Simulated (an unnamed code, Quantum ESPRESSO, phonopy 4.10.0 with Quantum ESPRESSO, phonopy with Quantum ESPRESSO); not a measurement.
# MgO (Periclase): converging finite-displacement phonons, part 2 of 2

Aim: how the phonons of MgO (Periclase) from displaced cells move with one setting.

Quantum ESPRESSO 7.5; DFT PBE, plane waves, GBRV ultrasoft pseudopotentials (first level; the others are named where they enter).

So far, highest optical zone-centre mode (no LO-TO term) (cm⁻¹): step 5 (from forces to phonons, k mesh 11×11×11) 366; step 7 (k-mesh 3×3×3) 361.

The database entry behind the starting cell differs from later determinations by our own check (about 0.1 % long), so it need not match the best structure at ambient conditions.

### Step 10. From forces to phonons, k mesh 4×4×4

Input file phonons.py:

```python
import numpy as np
import phonopy

ph = phonopy.load('phonopy_disp.yaml', produce_fc=False, is_nac=False)
f = np.load('forces.npy')
ph.forces = f - f.mean(axis=1, keepdims=True)
ph.produce_force_constants()
ph.symmetrize_force_constants()
ph.run_qpoints([[0, 0, 0]])
print('THz', np.round(ph.qpoints.frequencies[0], 3))
ph.set_irreps([0, 0, 0], degeneracy_tolerance=0.05)
ph.show_irreps()
```

Started as:

```console
python phonons.py
```

Log:

```text
THz [ 0.     0.     0.    10.943 10.943 10.943]

-------------------------------
  Irreducible representations
-------------------------------
q-point: [0. 0. 0.]
Point group: m-3m
Point group at q-point: m-3m

Original rotation matrices:

     1         2         3         4         5         6
 --------  --------  --------  --------  --------  --------
  1  0  0  -1  0  0   1  1  1  -1 -1 -1   0  1  0   0 -1  0
  0  1  0   0 -1  0   0  0 -1   0  0  1   1  0  0  -1  0  0
  0  0  1   0  0 -1  -1  0  0   1  0  0  -1 -1 -1   1  1  1

     7         8         9        10        11        12
 --------  --------  --------  --------  --------  --------
[...]
13        14        15        16        17        18
 --------  --------  --------  --------  --------  --------
[...]
37        38        39        40        41        42
[...]
43        44        45        46        47        48
[...]
Transformation matrix:

-0.500  0.000 -0.500
 0.000  0.500  0.500
 0.500  0.500  0.000

[...]
C4        S4       C4^2       sgh       C2        sgd
[...]
C4^2       sgh       C2        sgd       C3        S6
[...]
C2        sgd       C3        S6        C4        S4
[...]
C3        S6        C2        sgd       C3        S6
[...]
C4        S4        C3        S6        C4        S4
[...]
C3        S6        C2        sgd       C3        S6
 --------  --------  --------  --------  --------  --------
[...]
C2        sgd       C3        S6        C4        S4
 --------  --------  --------  --------  --------  --------
[...]
0  0 -1   0  0  1   0  0 -1   0  0  1   0  0 -1   0  0  1
  0 -1  0   0  1  0  -1  0  0   1  0  0   0  1  0   0 -1  0

Character table:

  1 (  -0.000): T1u
    ( 3,   0.0) ( 3, 180.0) ( 1,   0.0) ( 1, 180.0) ( 1, 180.0) ( 1,   0.0)
    ( 1,   0.0) ( 1, 180.0) ( 1, 180.0) ( 1,   0.0) ( 1, 180.0) ( 1,   0.0)
    ( 1, 180.0) ( 1,   0.0) ( 1, 180.0) ( 1,   0.0) ( 0,   0.0) ( 0,   0.0)
[...]
4 (  10.943): T1u
[...]
( 0,   0.0) ( 0,   0.0) ( 1, 180.0) ( 1,   0.0) ( 0,   0.0) ( 0,   0.0)
    ( 1, 180.0) ( 1,   0.0) ( 0,   0.0) ( 0,   0.0) ( 1,   0.0) ( 1, 180.0)
```

The highest optical mode goes from 365.9 cm⁻¹ in the first run to 365.0 cm⁻¹ in the same cell.

### Step 11. The two compared: Quantum ESPRESSO PBE GBRV ultrasoft 45 (own cell), k 11x11x11 and Quantum ESPRESSO PBE GBRV ultrasoft 45, k 4x4x4

Modes are paired by rank here, not by symmetry.

Worked out from the results:

```
root-mean-square difference : 0.9 cm⁻¹
largest difference          : 0.9 cm⁻¹
```

Mode numbers are those of the first run; the acoustic modes at Γ are left out. Frequencies side by side, by row:

```tsv
q (reciprocal lattice)	mode	Quantum ESPRESSO PBE GBRV ultrasoft 45 (own cell), k 11x11x11 (cm⁻¹)	Quantum ESPRESSO PBE GBRV ultrasoft 45, k 4x4x4 (cm⁻¹)
0 0 0	4	365.9	365
0 0 0	5	365.9	365
0 0 0	6	365.9	365
```

The largest difference on the solved modes is 0.90 cm⁻¹, 0.25 % of the first level's highest frequency.

### Step 12. Forces on displaced atoms, k mesh 6×6×6

Input file forces.py:

```python
import os
import numpy as np
from ase.io import read, write
from ase.calculators.espresso import Espresso, EspressoProfile
from glob import glob

def calculator(label):
    return Espresso(profile=EspressoProfile(command='mpirun -n 2 pw.x -nk 2', pseudo_dir=os.path.abspath('pseudo')), directory=label,
                    pseudopotentials={'Mg': 'Mg.upf', 'O': 'O.upf'}, kpts=(6, 6, 6),
                    input_data=dict(ecutwfc=45.0, ecutrho=270.0, occupations='smearing', smearing='gaussian', degauss=0.002, conv_thr=1e-10,
                                    mixing_beta=0.7, electron_maxstep=200, tprnfor=True, tstress=False))

forces = []
for name in sorted(glob('POSCAR-*')):
    atoms = read(name, format='vasp')
    atoms.calc = calculator(name.replace('POSCAR', 'disp'))
    forces.append(atoms.get_forces())
    print(name, 'energy', round(atoms.get_potential_energy(), 6), 'eV  largest force', round(float(abs(forces[-1]).max()), 5), 'eV/A', flush=True)
np.save('forces.npy', np.array(forces))
```

Input file POSCAR:

```
Mg O 
 1.0000000000000000
    -2.1275212999999993    0.0000000000000000    2.1275212999999997
     0.0000000000000000    2.1275212999999984    2.1275212999999997
    -2.1275212999999993    2.1275212999999984    0.0000000000000000
 Mg  O  
   1   1
Direct
  0.0000000000000000  0.0000000000000000  0.0000000000000000
  0.4999999999999999  0.5000000000000000  0.5000000000000000
```

Input file displace.py:

```python
import phonopy
from phonopy.interface.calculator import read_crystal_structure, write_supercells_with_displacements

cell, info = read_crystal_structure('POSCAR', interface_mode='vasp')
ph = phonopy.Phonopy(cell, supercell_matrix=[1, 1, 1], primitive_matrix='P')
ph.generate_displacements(distance=0.02)
write_supercells_with_displacements('vasp', ph.supercell, ph.supercells_with_displacements)
ph.save('phonopy_disp.yaml')
print(len(ph.supercells_with_displacements), 'displaced supercells of', len(ph.supercell), 'atoms')
```

Started as:

```console
python displace.py
python forces.py
```

Log:

```text
POSCAR-001 energy -2147.977974 eV  largest force 0.06716 eV/A
POSCAR-002 energy -2147.977973 eV  largest force 0.06719 eV/A
```

Hardware: 2 MPI ranks of Intel Xeon Platinum 8488C (Sapphire Rapids), shared host.

The largest force component is 0.067 eV/Å.

### Step 13. From forces to phonons, k mesh 6×6×6

phonons.py is that of step 10.

Started as:

```console
python phonons.py
```

Log:

```text
THz [-0.     0.     0.    10.969 10.969 10.969]

-------------------------------
  Irreducible representations
-------------------------------
q-point: [0. 0. 0.]
Point group: m-3m
Point group at q-point: m-3m

Original rotation matrices:

     1         2         3         4         5         6
 --------  --------  --------  --------  --------  --------
  1  0  0  -1  0  0   1  1  1  -1 -1 -1   0  1  0   0 -1  0
  0  1  0   0 -1  0   0  0 -1   0  0  1   1  0  0  -1  0  0
  0  0  1   0  0 -1  -1  0  0   1  0  0  -1 -1 -1   1  1  1

     7         8         9        10        11        12
 --------  --------  --------  --------  --------  --------
[...]
13        14        15        16        17        18
 --------  --------  --------  --------  --------  --------
[...]
37        38        39        40        41        42
[...]
43        44        45        46        47        48
[...]
Transformation matrix:

-0.500  0.000 -0.500
 0.000  0.500  0.500
 0.500  0.500  0.000

[...]
C4        S4       C4^2       sgh       C2        sgd
[...]
C4^2       sgh       C2        sgd       C3        S6
[...]
C2        sgd       C3        S6        C4        S4
[...]
C3        S6        C2        sgd       C3        S6
[...]
C4        S4        C3        S6        C4        S4
[...]
C3        S6        C2        sgd       C3        S6
 --------  --------  --------  --------  --------  --------
[...]
C2        sgd       C3        S6        C4        S4
 --------  --------  --------  --------  --------  --------
[...]
0  0 -1   0  0  1   0  0 -1   0  0  1   0  0 -1   0  0  1
  0 -1  0   0  1  0  -1  0  0   1  0  0   0  1  0   0 -1  0

Character table:

  1 (  -0.000): T1u
    ( 3,   0.0) ( 3, 180.0) ( 1,   0.0) ( 1, 180.0) ( 1, 180.0) ( 1,   0.0)
    ( 1,   0.0) ( 1, 180.0) ( 1, 180.0) ( 1,   0.0) ( 1, 180.0) ( 1,   0.0)
    ( 1, 180.0) ( 1,   0.0) ( 1, 180.0) ( 1,   0.0) ( 0,   0.0) ( 0,   0.0)
[...]
4 (  10.969): T1u
[...]
( 0,   0.0) ( 0,   0.0) ( 1, 180.0) ( 1,   0.0) ( 0,   0.0) ( 0,   0.0)
    ( 1, 180.0) ( 1,   0.0) ( 0,   0.0) ( 0,   0.0) ( 1,   0.0) ( 1, 180.0)
```

The highest optical mode goes from 365.9 cm⁻¹ in the first run to 365.9 cm⁻¹ in the same cell.

### Step 14. The two compared: Quantum ESPRESSO PBE GBRV ultrasoft 45 (own cell), k 11x11x11 and Quantum ESPRESSO PBE GBRV ultrasoft 45, k 6x6x6

Modes are paired by rank here, not by symmetry.

Worked out from the results:

```
root-mean-square difference : 0.04 cm⁻¹
largest difference          : 0.04 cm⁻¹
```

Mode numbers are those of the first run; the acoustic modes at Γ are left out. Frequencies side by side, by row:

```tsv
q (reciprocal lattice)	mode	Quantum ESPRESSO PBE GBRV ultrasoft 45 (own cell), k 11x11x11 (cm⁻¹)	Quantum ESPRESSO PBE GBRV ultrasoft 45, k 6x6x6 (cm⁻¹)
0 0 0	4	365.9	365.9
0 0 0	5	365.9	365.9
0 0 0	6	365.9	365.9
```

The largest difference on the solved modes is 0.04 cm⁻¹, 0.011 % of the first level's highest frequency.

### Step 15. Displaced cells, k mesh 8×8×8

Edit forces.py of step 12 so:

```diff
@@ -8,3 +8,3 @@
     return Espresso(profile=EspressoProfile(command='mpirun -n 2 pw.x -nk 2', pseudo_dir=os.path.abspath('pseudo')), directory=label,
-                    pseudopotentials={'Mg': 'Mg.upf', 'O': 'O.upf'}, kpts=(6, 6, 6),
+                    pseudopotentials={'Mg': 'Mg.upf', 'O': 'O.upf'}, kpts=(8, 8, 8),
                     input_data=dict(ecutwfc=45.0, ecutrho=270.0, occupations='smearing', smearing='gaussian', degauss=0.002, conv_thr=1e-10,
```

POSCAR is that of step 12.

displace.py is that of step 12.

Started as:

```console
python displace.py
python forces.py
```

Log:

```text
POSCAR-001 energy -2147.978343 eV  largest force 0.06717 eV/A
POSCAR-002 energy -2147.978342 eV  largest force 0.06721 eV/A
```

The largest force component is 0.067 eV/Å.

### Step 16. Force constants by phonopy, k mesh 8×8×8

phonons.py is that of step 13.

Started as:

```console
python phonons.py
```

Log:

```text
THz [ 0.    0.    0.   10.97 10.97 10.97]

-------------------------------
  Irreducible representations
-------------------------------
q-point: [0. 0. 0.]
Point group: m-3m
Point group at q-point: m-3m

Original rotation matrices:

     1         2         3         4         5         6
 --------  --------  --------  --------  --------  --------
  1  0  0  -1  0  0   1  1  1  -1 -1 -1   0  1  0   0 -1  0
  0  1  0   0 -1  0   0  0 -1   0  0  1   1  0  0  -1  0  0
  0  0  1   0  0 -1  -1  0  0   1  0  0  -1 -1 -1   1  1  1

     7         8         9        10        11        12
 --------  --------  --------  --------  --------  --------
[...]
13        14        15        16        17        18
 --------  --------  --------  --------  --------  --------
[...]
37        38        39        40        41        42
[...]
43        44        45        46        47        48
[...]
Transformation matrix:

-0.500  0.000 -0.500
 0.000  0.500  0.500
 0.500  0.500  0.000

Rotation matrices after transformation matrix:

[...]
C4        S4       C4^2       sgh       C2        sgd
[...]
C4^2       sgh       C2        sgd       C3        S6
[...]
C2        sgd       C3        S6        C4        S4
[...]
C3        S6        C2        sgd       C3        S6
[...]
C4        S4        C3        S6        C4        S4
[...]
C3        S6        C2        sgd       C3        S6
 --------  --------  --------  --------  --------  --------
[...]
C2        sgd       C3        S6        C4        S4
 --------  --------  --------  --------  --------  --------
[...]
0  0 -1   0  0  1   0  0 -1   0  0  1   0  0 -1   0  0  1
  0 -1  0   0  1  0  -1  0  0   1  0  0   0  1  0   0 -1  0

Character table:

  1 (  -0.000): T1u
    ( 3,   0.0) ( 3, 180.0) ( 1,   0.0) ( 1, 180.0) ( 1, 180.0) ( 1,   0.0)
    ( 1,   0.0) ( 1, 180.0) ( 1, 180.0) ( 1,   0.0) ( 1, 180.0) ( 1,   0.0)
    ( 1, 180.0) ( 1,   0.0) ( 1, 180.0) ( 1,   0.0) ( 0,   0.0) ( 0,   0.0)
[...]
4 (  10.970): T1u
[...]
( 0,   0.0) ( 0,   0.0) ( 1, 180.0) ( 1,   0.0) ( 0,   0.0) ( 0,   0.0)
    ( 1, 180.0) ( 1,   0.0) ( 0,   0.0) ( 0,   0.0) ( 1,   0.0) ( 1, 180.0)
```

The highest optical mode goes from 365.9 cm⁻¹ in the first run to 365.9 cm⁻¹ in the same cell.

### Step 17. Side by side: Quantum ESPRESSO PBE GBRV ultrasoft 45 (own cell), k 11x11x11 and Quantum ESPRESSO PBE GBRV ultrasoft 45, k 8x8x8

Modes are paired by rank here, not by symmetry.

Worked out from the results:

```
root-mean-square difference : 0 cm⁻¹
largest difference          : 0 cm⁻¹
```

Mode numbers are those of the first run; the acoustic modes at Γ are left out. Frequencies side by side, by row:

```tsv
q (reciprocal lattice)	mode	Quantum ESPRESSO PBE GBRV ultrasoft 45 (own cell), k 11x11x11 (cm⁻¹)	Quantum ESPRESSO PBE GBRV ultrasoft 45, k 8x8x8 (cm⁻¹)
0 0 0	4	365.9	365.9
0 0 0	5	365.9	365.9
0 0 0	6	365.9	365.9
```

The largest difference on the solved modes is 0.00 cm⁻¹, 0.0027 % of the first level's highest frequency.

### Step 18. The ladder

Results are set side by side.

Optical modes at the zone centre, no LO-TO term. Levels:

```tsv
level	volume (Å³/atom)	highest (cm⁻¹)	median (cm⁻¹)	lowest optical (cm⁻¹)	imaginary modes
Quantum ESPRESSO PBE GBRV ultrasoft 45 (own cell), k 11x11x11	9.63	365.9	365.9	365.9	0
Quantum ESPRESSO PBE GBRV ultrasoft 45, k 3x3x3	9.63	360.7	360.7	360.7	0
Quantum ESPRESSO PBE GBRV ultrasoft 45, k 4x4x4	9.63	365	365	365	0
Quantum ESPRESSO PBE GBRV ultrasoft 45, k 6x6x6	9.63	365.9	365.9	365.9	0
Quantum ESPRESSO PBE GBRV ultrasoft 45, k 8x8x8	9.63	365.9	365.9	365.9	0
```

The highest mode spans 360.7 to 365.9 cm⁻¹ over the rows.

### Step 19. What came out

```yaml
space_group_after_relaxation: Fm-3m
highest_and_lowest_optical_mode_quantum_espresso_pbe_gbrv_ultrasoft_45_own_cell_k_11x11x11: 366 and 366 cm⁻¹
highest_and_lowest_optical_mode_quantum_espresso_pbe_gbrv_ultrasoft_45_k_3x3x3: 361 and 361 cm⁻¹
highest_and_lowest_optical_mode_quantum_espresso_pbe_gbrv_ultrasoft_45_k_4x4x4: 365 and 365 cm⁻¹
highest_and_lowest_optical_mode_quantum_espresso_pbe_gbrv_ultrasoft_45_k_6x6x6: 366 and 366 cm⁻¹
highest_and_lowest_optical_mode_quantum_espresso_pbe_gbrv_ultrasoft_45_k_8x8x8: 366 and 366 cm⁻¹
highest_optical_zone_centre_mode_no_lo_to_term_first_level: 365.9 cm⁻¹
```

**Reading.** Of the settings tried, k 4x4x4, k 6x6x6 and k 8x8x8 hold all modes within 4 cm⁻¹ of the first run, whose highest mode lies at 366 cm⁻¹. With Quantum ESPRESSO PBE the optical modes of MgO (Periclase) at the zone centre lie at 366 cm⁻¹, so it is stable at Γ. Without the LO-TO term the highest polar mode is the transverse one. No row of the table has an imaginary mode at the zone centre; other wavevectors were not solved. Against the first run, k 8x8x8 comes nearest (0.0 cm⁻¹ at most) and k 3x3x3 is farthest (5.2 cm⁻¹). The first run is the reference of this series, not a converged limit; all members share its relaxed cell. These are harmonic frequencies at zero temperature: anharmonic shifts and linewidths and thermal expansion are left out.

[Host names and launcher messages were left out of these logs when they were recorded.]

[Logs are printed without paths, hosts, clocks, repeated set-up lines and the standing remarks that a program may print on its own settings, such as how far it seeks lower states.]

[Hosts, paths, dates, database ids (printed as entryN), source tags and the programs' standing remarks are cut or masked in the printed files.]
